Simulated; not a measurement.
# AlP (F-43m): modes against biaxial strain in the (111) plane, part 3 of 3

Wanted: the shifts of the zone-centre modes of AlP (F-43m) with strain.

DFT PBE, scalar-relativistic, plane waves, PAW; PAW set soft_1.

So far, highest optical mode at the zone centre (no LO-TO term) (cm⁻¹): step 4 (zone-centre response at rest) 426; step 6 (strain 4 %) 413.

The database entry behind the starting cell differs from later determinations by our own check (0.1 to 0.3 % short, probably kX units), so it need not match the best structure at ambient conditions.

### Step 7. Relaxation of a member: biaxial strain of -4 % in the (111) plane

The cell takes a biaxial strain of -4 % in the (111) plane. The strained lengths are held, while the rest of the cell and the atoms relax.

The input, input.yaml:

```yaml
crystal:
  lattice:
    - [0.1034972923, 2.7469326883, 2.7469326883]
    - [2.7469326883, 0.1034972923, 2.7469326883]
    - [2.7469326883, 2.7469326883, 0.1034972923]
  atoms:
    - { symbol: Al, position: [-0.0023561412, -0.0023561412, -0.0023561412] }
    - { symbol: P, position: [0.7523561412, 0.7523561412, 0.7523561412] }
  conventional_axes: [[-1, 1, 0], [0, -1, 1], [1, 1, 1]]
kpoints:
  mp_grid: { grid: [12, 12, 12] }
hamiltonian:
  xc: pbe
  pseudopotentials: { kind: paw, paw: { folder: soft_1 } }
scf:
  occupations: { method: fixed }
output:
  forces: true
  stress: true
  eigenvalues: true
relax:
  adjacent_minimum: "off"
  f_tol: 0.001
  max_steps: 60
  cell: { stress_tol: 0.01, fix: [a, b, gamma] }
```

Run with:

```
$ dft run input.yaml --threads 4 --pin off --max-ram 10240MiB --backend cpu --events-out ev --progress --plain --runs-dir out
```

Numbers of over 12 decimals in the logs are rounded to 6 here.

The program printed:

```text
[...]
Crystal: 2 atoms, lattice volume = 39.113 Å³
Basis set: ecut = 420 eV, 761 PW (Γ), exchange–correlation on 54×54×54 points (8 copies of the dense FFT grid, shifted against one another)
Bands: 8, of which v1, the nominal top of the filled ones, is band 4 counted from 1 (3 counted from 0)
Symmetry: 6 space group operations
[...]
k-points: 189 of 1728 (time reversal used)
[...]
--- Band table (eV; the first three rows and the last of 189) ---
[...]
--- Relaxed structure (4 steps of the walk, 4 accepted, 1 SCFs on fresh bases) ---
[...]
cell:  # Å, volume = 39.3351 Å³
    - [0.114092, 2.757528, 2.757528]
    - [2.757528, 0.114092, 2.757528]
    - [2.757528, 2.757528, 0.114092]
  atoms:
    - { symbol: Al, position: [-0.00320482, -0.00320482, -0.00320482] }
    - { symbol: P, position: [0.753205, 0.753205, 0.753205] }
[key lines of the parts left out:]
SCF converged after 6 iterations
Free energy (F): -1294.364222 eV
Fermi energy:    5.586904 eV
P = ⅓ Tr σ = 5.4707 GPa (54.707 kbar)
```

Wall time 10 s (4 threads of Arm Neoverse V1, shared host); peak memory 0.41 GiB.

The steps of the relaxation:

```
step  energy less that of the first step (eV)  largest force component (eV/Å)  pressure (GPa)  volume (Å³)
   1                                   0.0000                          0.0765            6.17        39.11
   2                                  -0.0015                          0.0238            5.55        39.32
   3                                  -0.0016                          0.0019            5.46        39.34
   4                                  -0.0016                          0.0001            5.47        39.34
  5*                                  -0.0016                          0.0001            5.47        39.34
```

Relaxation steps marked * repeat the geometry before them on a plane-wave basis chosen anew for their cell, so energy and pressure can jump there.

Forces are held to the 6 operations that the run works with; a distortion that breaks them can't arise in this run.

```
conventional cell, symmetrised  before  after  change
                         a (Å)   3.738  3.738  -0.0 %
                         b (Å)   3.738  3.738  -0.0 %
                         c (Å)   9.695  9.750  +0.6 %
              volume (Å³/atom)   19.56  19.67  +0.6 %
```

Final coordinates:

```cif
data_structure
_symmetry_space_group_name_H-M 'P 1'
_symmetry_Int_Tables_number 1
_cell_length_a 3.9014
_cell_length_b 3.9014
_cell_length_c 3.9014
_cell_angle_alpha 57.254
_cell_angle_beta 57.254
_cell_angle_gamma 57.254
_cell_volume 39.34
loop_
_atom_site_label
_atom_site_type_symbol
_atom_site_fract_x
_atom_site_fract_y
_atom_site_fract_z
_atom_site_occupancy
Al1 Al 0.99680 0.99680 0.99680 1
P2 P 0.75320 0.75320 0.75320 1
```

Numbers from this step:

| Quantity | Value |
| --- | --- |
| pressure | 5.471 GPa |
| gap on the k-mesh | 1.197 eV |
| volume per atom | 19.67 Å³ |

The largest force component left is 0.064 meV/Å.

### Step 8. Modes of this member: biaxial strain of -4 % in the (111) plane

The zone-centre modes follow for biaxial strain of -4 % in the (111) plane, with the response to a field.

input.yaml, the sections that differ from step 7:

```yaml
crystal:
  lattice:
    - [0.1140921347, 2.7575275307, 2.7575275307]
    - [2.7575275307, 0.1140921347, 2.7575275307]
    - [2.7575275307, 2.7575275307, 0.1140921347]
  atoms:
    - { symbol: Al, position: [-0.0032048195, -0.0032048195, -0.0032048195] }
    - { symbol: P, position: [0.7532048195, 0.7532048195, 0.7532048195] }
output:
  eigenvalues: true
phonons:
  method: dfpt
  dielectric: true
  rigid_motions: translations
# kpoints, hamiltonian, scf: as in step 7
# relax: removed
```

The program printed:

```text
[...]
Crystal: 2 atoms, lattice volume = 39.335 Å³
Basis set: ecut = 420 eV, 767 PW (Γ), exchange–correlation on 54×54×54 points (8 copies of the dense FFT grid, shifted against one another)
Bands: 8, of which v1, the nominal top of the filled ones, is band 4 counted from 1 (3 counted from 0)
Symmetry: 6 space group operations
k-points: 476 of 1728 (irreducible under 2 space group operations, time reversal used)
[...]
optical modes at Γ + LO–TO along q̂ = [1.0000, 0.0000, 0.0000]:
      ω (cm⁻¹)  modes    IR ((D/Å)²/amu)
[...]
optical modes at Γ + LO–TO along q̂ = [0.0000, 1.0000, 0.0000]:
      ω (cm⁻¹)  modes    IR ((D/Å)²/amu)
[...]
509.89      1             7.8575
  optical modes at Γ + LO–TO along q̂ = [0.0000, 0.0000, 1.0000]:
      ω (cm⁻¹)  modes    IR ((D/Å)²/amu)
        453.29      1             8.3111
        457.95      1             7.4758
        509.89      1             7.8575
[key lines of the parts left out:]
SCF converged after 8 iterations
Free energy (F): -1294.364222 eV
Fermi energy:    5.586900 eV
```

It took 25 s on 4 threads; peak memory 0.73 GiB.

Numbers from this step:

```
sum-rule residual before enforcement                    : 1.35e-4 eV/Å²
miss of the charge sum rule                             : 0.001101 e
estimated error of the dielectric tensor                : 0.02474
estimated error of the Born charges                     : 0.009891 e
highest optical mode at the zone centre (no LO-TO term) : 457.9 cm⁻¹
lowest optical zone-centre mode                         : 450.9 cm⁻¹
mean high-frequency dielectric constant                 : 8.147
largest Born charge (third of the trace)                : 2.218 e
mean static dielectric constant                         : 10.21
top of the zone-centre spectrum with the field          : 509.9 cm⁻¹
```

Without the LO-TO term. Patterns of degenerate modes are one choice out of their space. The modes at Γ (shares of kinetic energy by element, %):

```
mode  frequency (cm⁻¹)  symmetry  Al %  P %
   1               0.0  acoustic    47   53
   2               0.0  acoustic    47   53
   3               0.0  acoustic    47   53
   4             450.9        A1    53   47
   5             457.9         E    53   47
   6             457.9         E    53   47
```

Transverse modes. Lines of the infrared spectrum (strongest = 100):

```
position (cm⁻¹)  label  relative intensity
            451     A1                  58
            458      E                 100
```

Without the LO-TO term the lowest optical mode is real, 451 cm⁻¹, and the highest lies at 457.9 cm⁻¹.

Between step 4 and this run (strain -4 %) the value for the highest optical mode at the zone centre (no LO-TO term) moves from 426 cm⁻¹ to 458 cm⁻¹ (+7 %).

### Step 9. The series together

The members are set side by side, also those not shown above.

Stress is positive in compression; energies are extrapolated to zero smearing, and E0 is that at rest; the axis is the normal of the plane; the edges not held and the atoms are relaxed in each cell. State of the crystal along the series:

```
strain (%)  in-plane stress (GPa)  free strain along [111] (%)  E - E0 (meV/atom)  gap on mesh (eV)  ε∞ along the axis  ε∞ across the axis, mean  ε0 along the axis  ε0 across the axis, mean  largest Born charge in size, a third of the trace (e)
        -4                  8.207                        2.215              40.82             1.197              8.396                     8.023              10.71                     9.956                                                  2.218
        -3                      6                        1.638              22.64             1.336              8.303                     8.019              10.61                     10.02                                                  2.223
        -2                  3.897                        1.076              9.917             1.455              8.226                     8.034              10.52                     10.11                                                  2.229
        -1                  1.897                       0.5294              2.446             1.553              8.165                     8.068              10.45                     10.23                                                  2.236
         0               0.005522                            0                  0             1.632              8.119                     8.119              10.38                     10.38                                                  2.245
         1                  -1.78                      -0.5036              2.345             1.578              8.083                      8.19              10.32                     10.57                                                  2.254
         2                 -3.451                      -0.9901              9.237             1.522              8.062                     8.279              10.27                     10.79                                                  2.265
         3                 -5.008                       -1.455              20.42             1.466              8.052                     8.385              10.23                     11.05                                                  2.277
         4                 -6.449                       -1.898              35.64             1.411              8.055                      8.51               10.2                     11.35                                                  2.291
```

Without the LO-TO term; optical modes are counted from below at rest and tracked from member to member by their patterns, and modes that stay within 0.3 cm⁻¹ of each other stand once; labels, where given, are those at rest; the edges not held and the atoms are relaxed in each cell. Optical modes along the series:

```
strain (%)  optical mode 1 T2, doublet (cm⁻¹)  optical mode 2 T2, singlet (cm⁻¹)
        -4                              457.9                              450.9
        -3                              451.1                              443.7
        -2                              443.5                              437.2
        -1                              435.3                              431.5
         0                              426.5                              426.5
         1                              417.1                              422.1
         2                              407.2                              418.6
         3                              396.9                              415.6
         4                              386.3                              413.3
```

Value and slope at zero strain of a cubic (a lower polynomial where under five rows exist) through the rows within 2 % of rest. Slopes at rest:

```
                      mode  frequency (cm⁻¹)  shift per percent of strain (cm⁻¹)  shift per GPa of compressive stress (cm⁻¹)
optical mode 1 T2, doublet             426.4                               -9.12                                        4.96
optical mode 2 T2, singlet             426.5                               -4.67                                        2.54
```

### Step 10. What came out

```yaml
members: 9
highest_optical_mode_at_the_zone_centre_no_lo_to_term_at_rest: 426.5 cm⁻¹
biaxial_modulus_in_the_111_plane: 184 GPa
optical_mode_1_t2_doublet_shift_per_percent: -9.12 cm⁻¹
optical_mode_2_t2_singlet_shift_per_percent: -4.67 cm⁻¹
```

**Reading.** The stress changes by 1.84 GPa for each percent, a biaxial modulus of 184 GPa in the (111) plane. For each percent the free edge responds with -0.52 %. The strain lowers the symmetry: the level at 426.5 cm⁻¹ splits, into 457.9 and 450.9 cm⁻¹ at -4 %. The fastest shift in the table of slopes is -9.1 cm⁻¹ for each percent (optical mode 1 T2, doublet), or 5.0 cm⁻¹ for each GPa of compressive stress. For small strain, the measured shift of a line that Raman or infrared light can see, divided by its slope, estimates the stress, if the state of stress is of this kind. For infrared-active modes these slopes hold for the transverse lines; longitudinal ones carry the field and shift otherwise. These are harmonic frequencies at zero temperature: anharmonic shifts, linewidths and thermal expansion are left out. Only the zone centre was solved, so an instability at another wavevector cannot show here.

[Logs are printed without paths, hosts, clocks, repeated set-up lines and the standing remarks that a program may print on its own settings, such as how far it seeks lower states.]

[Hosts, paths, dates, database ids (printed as entryN), source tags and the programs' standing remarks are cut or masked in the printed files.]
